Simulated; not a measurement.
# CeInCu: spectral function in the small cell's zone, part 2 of 3

Wanted: the spectral function A(k,E) of CeInCu along the parent's path. Spin–orbit coupling is left out of the bands unless a step names it.

DFT, LDA+U, plane-wave PAW, default files, scalar-relativistic (the session's first sound run).

So far: Set-up; Effective bands.

In doubt: a part-filled 4f shell, where there is one, can sit in one of many states, so energies may not be the lowest and differences between runs may mislead.

### 2. Effective bands (continued)

Peaks of A(k,E) at the labelled points: for each region the eleven nearest the zero at most, each over 6 % of that point's highest, and the highest may be left out; weight and spread sum the levels within three half widths or 0.3 eV, so near peaks share levels. Peaks of the spectral function, the first 40 of 56 rows:

| point | weight on | E (eV) | A (1/eV) | weight near the peak | rms spread of levels (eV) |
| --- | --- | --- | --- | --- | --- |
| Γ | total | -2.8 | 13.3 | 4.401 | 0.179 |
| Γ | total | -2.48 | 4.653 | 0.835 | 0.031 |
| Γ | total | -2.16 | 6.003 | 1.361 | 0.13 |
| Γ | total | -1.36 | 16.14 | 3.786 | 0.038 |
| Γ | total | -1.3 | 16.2 | 3.786 | 0.038 |
| Γ | total | -0.46 | 6.395 | 0.958 | 0 |
| Γ | total | -0.16 | 6.426 | 1.922 | 0.15 |
| Γ | total | 0.88 | 6.593 | 1.74 | 0.066 |
| Γ | total | 1.02 | 5.898 | 1.74 | 0.066 |
| M | total | -2.38 | 3.079 | 0.822 | 0.143 |
| M | total | -2.04 | 3.872 | 0.588 | 0.03 |
| M | total | -0.66 | 6.245 | 1.87 | 0.118 |
| M | total | -0.44 | 6.301 | 1.941 | 0.128 |
| M | total | -0.02 | 8.45 | 2.029 | 0.061 |
| M | total | 0.04 | 8.436 | 1.987 | 0.048 |
| M | total | 1.82 | 7.149 | 2.957 | 0.109 |
| M | total | 2.02 | 8.945 | 3.941 | 0.151 |
| M | total | 2.08 | 9.098 | 3.941 | 0.151 |
| M | total | 2.24 | 7.544 | 2.955 | 0.099 |
| K | total | -2.96 | 20.06 | 8.39 | 0.122 |
| K | total | -2.74 | 22.11 | 10.72 | 0.145 |
| K | total | -2.64 | 21.13 | 7.747 | 0.097 |
| K | total | -2.32 | 3.664 | 2.745 | 0.233 |
| K | total | -2.02 | 4.043 | 0.956 | 0.145 |
| K | total | 0.34 | 6.538 | 1.982 | 0.14 |
| K | total | 0.62 | 6.685 | 2.025 | 0.141 |
| K | total | 2.02 | 12.55 | 3.741 | 0.094 |
| K | total | 2.22 | 12.89 | 4.034 | 0.128 |
| A | total | -3.1 | 29.11 | 6.939 | 0.072 |
| A | total | -2.8 | 14 | 4.599 | 0.187 |
| A | total | -2.48 | 6.193 | 1.165 | 0.031 |
| A | total | -2.16 | 6.484 | 1.639 | 0.138 |
| A | total | 0.26 | 13.88 | 3.769 | 0.057 |
| A | total | 0.36 | 14.12 | 3.769 | 0.057 |
| A | total | 1.52 | 13.48 | 3.879 | 0.092 |
| A | total | 1.7 | 13.5 | 3.879 | 0.092 |
| A | total | 2.06 | 13.45 | 3.866 | 0.08 |
| A | total | 2.2 | 13.71 | 4.822 | 0.163 |
| L | total | -2.68 | 9.788 | 5.551 | 0.098 |
| L | total | -2.38 | 4.904 | 1.178 | 0.143 |

The DOS has structure finer than the step of the table below, so its rows give means over 1 eV, whole bins alone (the curve runs from -19.9 to 2.08 eV). Peaks (eV: height): total -14.1: 174, -3.0: 38.5; Cu 3d -3.0: 36.0; Ce 5d -5.7: 1.73, -3.1: 1.31, -1.0: 2.22, 0.5: 2.71; In 5p -3.7: 1.39, -3.1: 1.51, -1.0: 2.32, 0.3: 1.77; In 5s -5.7: 3.99.

* holds the states left over by the projection beside any projected weight of its own, shared among the starred shells. DOS against E, zero at the Fermi level; means over each step; 7 of 12 lines; values in states/eV/cell:

| E (eV) | total | Cu 3d | Ce 5d | In 5p | In 5s | Ce 4f | Cu 4s |
| --- | --- | --- | --- | --- | --- | --- | --- |
| -19 | 0.0151 | 0 | 2.5e-5 | 3.8e-4 | 1.8e-4 | 1.5e-5 | 1.5e-4 |
| -18 | 4.75 | 0.00703 | 0.0335 | 0.117 | 0.0345 | 0.00107 | 0.0268 |
| -17 | 7.11 | 0.0115 | 0.0384 | 0.122 | 0.0255 | 0.00139 | 0.0203 |
| -16 | 0.118 | 9.2e-5 | 2.4e-4 | 2.5e-4 | 1.4e-5 | 9.9e-5 | 1.4e-5 |
| -15 | 0 | 0 | 0 | 0 | 0 | 0 | 0 |
| -14 | 20.0 | 0.0178 | 0.0634 | 0.00420 | 2.8e-4 | 0.00427 | 0.0171 |
| -13 | 0 | 0 | 0 | 0 | 0 | 0 | 0 |
| -12 | 0 | 0 | 0 | 0 | 0 | 0 | 0 |
| -11 | 0 | 0 | 0 | 0 | 0 | 0 | 0 |
| -10 | 0 | 0 | 0 | 0 | 0 | 0 | 0 |
| -9 | 0 | 0 | 0 | 0 | 0 | 0 | 0 |
| -8 | 0.0769 | 2.0e-4 | 5.3e-4 | 0.00228 | 0.0223 | 1.8e-5 | 0.0159 |
| -7 | 0.680 | 0.00759 | 0.0245 | 0.0514 | 0.236 | 9.7e-4 | 0.123 |
| -6 | 3.21 | 0.255 | 0.643 | 0.115 | 1.58 | 0.0164 | 0.253 |
| -5 | 0.0418 | 0.00559 | 0.00461 | 0.00165 | 0.0202 | 5.5e-4 | 0.00640 |
| -4 | 2.79 | 0.794 | 0.611 | 0.675 | 0.0659 | 0.0105 | 0.452 |
| -3 | 19.1 | 17.0 | 0.809 | 0.639 | 0.144 | 0.101 | 0.222 |
| -2 | 4.21 | 0.867 | 0.590 | 0.459 | 0.151 | 1.87 | 0.128 |
| -1 | 4.03 | 0.350 | 1.55 | 1.57 | 0.0869 | 0.0786 | 0.0749 |
| 0 | 4.19 | 0.268 | 2.03 | 1.39 | 0.0746 | 0.106 | 0.0627 |
| 1 | 2.59 | 0.122 | 1.60 | 0.426 | 0.0392 | 0.145 | 0.0460 |

Sums over each group's atoms; a table of it gives point samples, which can step over narrow peaks. The DOS of the group by E, zero at the Fermi level; 7 of 9 lines; values in states/eV:

| E (eV) | Cu5: Cu 3d | Ce1: Ce 5d | In3: In 5p | In3: In 5s | Ce1: Ce 4f | Cu5: Cu 4s | Ce1: Ce 6s |
| --- | --- | --- | --- | --- | --- | --- | --- |
| -19 | 0 | 0 | 0 | 0 | 0 | 0 | 0 |
| -18 | 0.00398 | 0.0257 | 0.0600 | 0.0172 | 8.3e-4 | 0.0131 | 0.0176 |
| -17 | 0.0139 | 0.0337 | 0.0959 | 0.00486 | 0.00150 | 0.00396 | 0.0147 |
| -16 | 0 | 0 | 0 | 0 | 0 | 0 | 0 |
| -15 | 0 | 0 | 0 | 0 | 0 | 0 | 0 |
| -14 | 0.0510 | 0.142 | 0.0113 | 8.4e-4 | 0.0121 | 0.0314 | 0.0325 |
| -13 | 0 | 0 | 0 | 0 | 0 | 0 | 0 |
| -12 | 0 | 0 | 0 | 0 | 0 | 0 | 0 |
| -11 | 0 | 0 | 0 | 0 | 0 | 0 | 0 |
| -10 | 0 | 0 | 0 | 0 | 0 | 0 | 0 |
| -9 | 0 | 0 | 0 | 0 | 0 | 0 | 0 |
| -8 | 0 | 5.8e-5 | 1.3e-4 | 0.00335 | 0 | 0.00253 | 0.00578 |
| -7 | 0.00553 | 0.0177 | 0.0500 | 0.221 | 7.7e-4 | 0.122 | 0.216 |
| -6 | 0.262 | 0.775 | 0.133 | 1.69 | 0.0177 | 0.254 | 0.280 |
| -5 | 0 | 0 | 0 | 0 | 0 | 0 | 0 |
| -4 | 0.283 | 0.604 | 0.647 | 0.0524 | 0.00500 | 0.517 | 0.106 |
| -3 | 31.7 | 0.994 | 0.880 | 0.0706 | 0.111 | 0.118 | 0.178 |
| -2 | 0.515 | 0.571 | 0.443 | 0.129 | 2.22 | 0.131 | 0.0943 |
| -1 | 0.412 | 2.01 | 2.06 | 0.0891 | 0.0925 | 0.0778 | 0.235 |
| 0 | 0.284 | 2.09 | 1.39 | 0.0762 | 0.108 | 0.0642 | 0.0594 |
| 1 | 0.114 | 1.65 | 0.331 | 0.0408 | 0.137 | 0.0407 | 0.0398 |

Simulated valence spectra by photon energy, shown to 13 eV, since a deeper line would dwarf them at some energies; the 100 % can be that line's tail at the edge; this run's widths, added to any smearing of the DOS itself: Gaussian 0.35 eV, Lorentzian 0.05 eV. Table of intensity by binding energy, zero at the Fermi level; values in % of the maximum within 13 eV:

| binding energy (eV) | 21.2 eV | 40.8 eV | 60 eV | 1486.7 eV | 9251.7 eV |
| --- | --- | --- | --- | --- | --- |
| -1 | 0.195 | 0.0771 | 0.0638 | 0.104 | 0.236 |
| 0 | 15.6 | 2.80 | 1.33 | 4.65 | 14.5 |
| 1 | 32.5 | 6.10 | 3.08 | 10.3 | 35.4 |
| 2 | 14.2 | 11.5 | 12.9 | 16.3 | 19.5 |
| 3 | 97.1 | 96.3 | 96.2 | 96.4 | 53.7 |
| 4 | 12.4 | 3.66 | 2.62 | 5.76 | 21.0 |
| 5 | 0.429 | 0.237 | 0.213 | 0.348 | 1.48 |
| 6 | 12.6 | 3.04 | 1.88 | 8.13 | 72.7 |
| 7 | 0.580 | 0.247 | 0.194 | 1.14 | 13.3 |
| 8 | 0.0675 | 0.0833 | 0.0800 | 0.158 | 0.981 |
| 9 | 0.0364 | 0.0870 | 0.0869 | 0.124 | 0.324 |
| 10 | 0.0251 | 0.116 | 0.118 | 0.163 | 0.363 |
| 11 | 0.0187 | 0.186 | 0.192 | 0.259 | 0.513 |
| 12 | - | 0.385 | 0.402 | 0.530 | 0.927 |

Maxima picked by a test of local sharpness, so broad peaks and shoulders can be missing; peaks within 0.45 eV of a curve's cut are left out. Valence peaks, by row:

| photon energy (eV) | binding energy (eV) | height (% of the maximum within 13 eV) | main shell | its share (%) |
| --- | --- | --- | --- | --- |
| 21.2 | 5.8 | 17.75 | Ce 5d | 89.52 |
| 21.2 | 2.95 | 100 | Cu 3d | 85.5 |
| 21.2 | 1 | 32.78 | Ce 5d | 85.73 |
| 21.2 | 0.25 | 24.55 | Ce 5d | 88.28 |
| 40.8 | 17.4 | 31.4 | Ce 5p | 93.82 |
| 40.8 | 14.15 | 476.4 | In 4d | 99.89 |
| 40.8 | 5.8 | 4.438 | Ce 5d | 47.77 |
| 40.8 | 2.95 | 100 | Cu 3d | 97.2 |
| 40.8 | 1 | 6.145 | Ce 5d | 61.01 |
| 60 | 17.4 | 9.432 | Ce 5p | 79.84 |
| 60 | 14.15 | 505.6 | In 4d | 99.94 |
| 60 | 2.95 | 100 | Cu 3d | 98.51 |
| 1487 | 17.4 | 93.36 | Ce 5p | 96.74 |
| 1487 | 14.15 | 640 | In 4d | 99.86 |
| 1487 | 5.8 | 11.42 | In 5s | 48.9 |
| 1487 | 2.95 | 100 | Cu 3d | 94.78 |
| 1487 | 2.25 | 26.27 | Ce 4f | 64.68 |
| 1487 | 1 | 10.43 | Ce 5d | 54.78 |
| 9252 | 17.4 | 886.8 | Ce 5p | 98.98 |
| 9252 | 14.15 | 857.8 | In 4d | 99.56 |
| 9252 | 5.8 | 100 | In 5s | 84.2 |
| 9252 | 3.65 | 34.26 | In 5p | 26.1 |
| 9252 | 2.95 | 55.14 | Cu 3d | 62.99 |
| 9252 | 1 | 35.74 | In 5p | 42.59 |

Shapes are the site's partial DOS without matrix elements, which overweights lines from ligand s bands. Table of intensity, Cu L-alpha by emission energy less the core level's binding energy, zero at the Fermi level; read off at these points:

| emission energy less the core level's binding energy (eV) | intensity, Cu L-alpha (% of the unpolarised maximum) |
| --- | --- |
| -19.50 | 0.0525 |
| -19.00 | 0.0592 |
| -18.50 | 0.0745 |
| -18.00 | 0.106 |
| -17.50 | 0.151 |
| -17.00 | 0.136 |
| -16.50 | 0.0978 |
| -16.00 | 0.0901 |
| -15.50 | 0.0955 |
| -15.00 | 0.112 |
| -14.50 | 0.171 |
| -14.00 | 0.216 |
| -13.50 | 0.154 |
| -13.00 | 0.143 |
| -12.50 | 0.152 |
| -12.00 | 0.167 |
| -11.50 | 0.187 |
| -11.00 | 0.210 |
| -10.50 | 0.239 |
| -10.00 | 0.275 |
| -9.50 | 0.320 |
| -9.00 | 0.377 |
| -8.50 | 0.454 |
| -8.00 | 0.560 |
| -7.50 | 0.719 |
| -7.00 | 0.992 |
| -6.50 | 1.58 |
| -6.00 | 2.77 |
| -5.50 | 3.23 |
| -5.00 | 3.69 |
| -4.50 | 6.53 |
| -4.00 | 16.4 |
| -3.50 | 49.7 |
| -3.00 | 98.7 |
| -2.92 | 99.4 |
| -2.50 | 58.9 |
| -2.00 | 19.4 |
| -1.50 | 8.96 |
| -1.00 | 5.71 |
| -0.50 | 3.83 |
| 0.00 | 2.45 |
| 0.50 | 1.41 |
| 1.00 | 0.961 |

Sums over each group's atoms; left-over states aren't shared out by site. Site centres, by row:

| group | element | shell | occupied states | centre of occupied part (eV) | centre up to the window's top (eV) |
| --- | --- | --- | --- | --- | --- |
| Ce1 | Ce | 6s | 1.042 | -4.886 | -4.053 |
| Ce1 | Ce | 5p | 11.38 | -17.41 | -17.41 |
| Ce1 | Ce | 5d | 5.17 | -2.667 | -0.9593 |
| Ce1 | Ce | 4f | 2.132 | -2.214 | -1.237 |
| In3 | In | 5s | 2.411 | -5.538 | -5.19 |
| In3 | In | 5p | 4.395 | -2.84 | -1.957 |
| In3 | In | 4d | 19.93 | -14.12 | -14.1 |
| Cu5 | Cu | 4s | 1.374 | -4.606 | -3.981 |
| Cu5 | Cu | 3d | 19.42 | -2.969 | -2.904 |

Window up to 2.1 eV. Shell moments, by row:

| element | shell | occupied states an atom | centre of occupied part (eV) | rms width of occupied part (eV) | centre up to the window's top (eV) | rms width up to the window's top (eV) |
| --- | --- | --- | --- | --- | --- | --- |
| Ce | 6s | 0.5212 | -4.886 | 3.504 | -4.053 | 3.888 |
| Ce | 5p | 5.692 | -17.41 | 0.368 | -17.41 | 0.368 |
| Ce | 6p* | 0.2833 | -5.781 | 5.037 | -3.827 | 5.256 |
| Ce | 5d | 2.585 | -2.667 | 2.845 | -0.9593 | 2.846 |
| Ce | 4f | 1.066 | -2.214 | 0.9309 | -1.237 | 1.878 |
| In | 5s | 1.206 | -5.538 | 2.542 | -5.19 | 2.894 |
| In | 5p | 2.198 | -2.84 | 3.851 | -1.957 | 3.691 |
| In | 4d | 9.966 | -14.12 | 0.677 | -14.1 | 0.8728 |
| Cu | 4s | 0.6868 | -4.606 | 3.216 | -3.981 | 3.557 |
| Cu | 4p* | 0.05717 | -1.74 | 1.937 | -0.0456 | 1.965 |
| Cu | 3d | 9.708 | -2.969 | 0.7919 | -2.904 | 0.9318 |

The spectra weight each projected shell by its atomic cross section (Dirac–Hartree–Slater) and angular factor, for unpolarised light with the analyser at 60° from the beam. Broadening, on top of any smearing of the DOS itself: a Gaussian of 0.35 eV and a Lorentzian of 0.05 eV plus 0 times the binding energy (full widths), Fermi edge at 300 K. Curves are cut 10 eV under the photon energy, above any shell that the free atom's threshold puts out of reach, or at the lower edge of the window: 11.2 eV at 21.2 eV, 19.9 eV at 40.8 eV, 19.9 eV at 60 eV, 19.9 eV at 1486.7 eV and 19.9 eV at 9251.7 eV. A star in tables and legends marks shells that hold the states left over by the projection (0.3 % of the filled ones), a stand-in for orbitals that the files don't project on. Dipole terms alone, which is rough above 3 keV; no background, satellites or final-state effects.

Share of each shell in the spectrum's area (%), by photon energy:

| shell | 21.2 eV | 40.8 eV | 60 eV | 1486.7 eV | 9251.7 eV |
| --- | --- | --- | --- | --- | --- |
| Ce 5p | 0.0 | 8.6 | 2.3 | 18.1 | 58.5 |
| Ce 5d | 51.9 | 3.2 | 0.8 | 3.4 | 2.5 |
| Ce 4f | 1.2 | 2.2 | 3.0 | 2.2 | 0.2 |
| In 5s | 0.1 | 0.1 | 0.1 | 1.2 | 6.0 |
| In 5p | 4.7 | 0.3 | 0.1 | 1.0 | 2.5 |
| In 4d | 0.0 | 63.9 | 70.8 | 59.1 | 26.3 |
| Cu 3d | 41.8 | 21.6 | 22.8 | 14.5 | 1.8 |

States with weight above 0.08 nearest the zero at Γ of the zone, within the window kept, -7.9 to 2.4 eV (levels that the program groups as degenerate share a row):

| E (eV) | weight, total | spin |
| --- | --- | --- |
| -2.17 | 0.55 | up |
| -2.14 | 0.40 | up |
| -1.37 | 1.89 | up |
| -1.29 | 1.90 | down |
| -0.46 | 0.96 | up |
| -0.16 | 0.96 | down |
| 0.25 | 0.12 | up |
| 0.36 | 0.11 | down |
| 0.89 | 0.94 | down |
| 1.02 | 0.80 | up |

States with weight above 0.08 nearest the zero at A of the zone, within the window kept, -7.9 to 2.4 eV (levels that the program groups as degenerate share a row):

| E (eV) | weight, total | spin |
| --- | --- | --- |
| -2.17 | 0.45 | up |
| -2.14 | 0.60 | up |
| -1.37 | 0.11 | up |
| -1.29 | 0.10 | down |
| 0.25 | 1.88 | up |
| 0.36 | 1.89 | down |
| 1.02 | 0.20 | up |
| 1.52 | 1.95 | up |
| 1.71 | 1.93 | down |
| 2.05 | 1.93 | up |

At the Fermi level the DOS is 4.30 states/eV a cell, and on the broadened curves Ce 5d holds 49 % of the total there.

Measured cost: 88 s on 4 threads of Intel Xeon 6975P-C (Granite Rapids), shared host (SCF, states at listed k-points, bands and DOS, LDA+U, spin-polarised, CeInCu, 6 atoms, k-mesh 12×12×6, cutoff 420 eV, dense mesh 12×12×8).

(Part 2 of 3 ends here.)

[Hosts, paths, dates, database ids (printed as entryN), source tags and the programs' standing remarks are cut or masked in the printed files.]

[Maps of the electrostatic potential energy from the program leave out the sawtooth potential of an applied field or a dipole correction, so their vacuum need not be flat; work functions include it.]
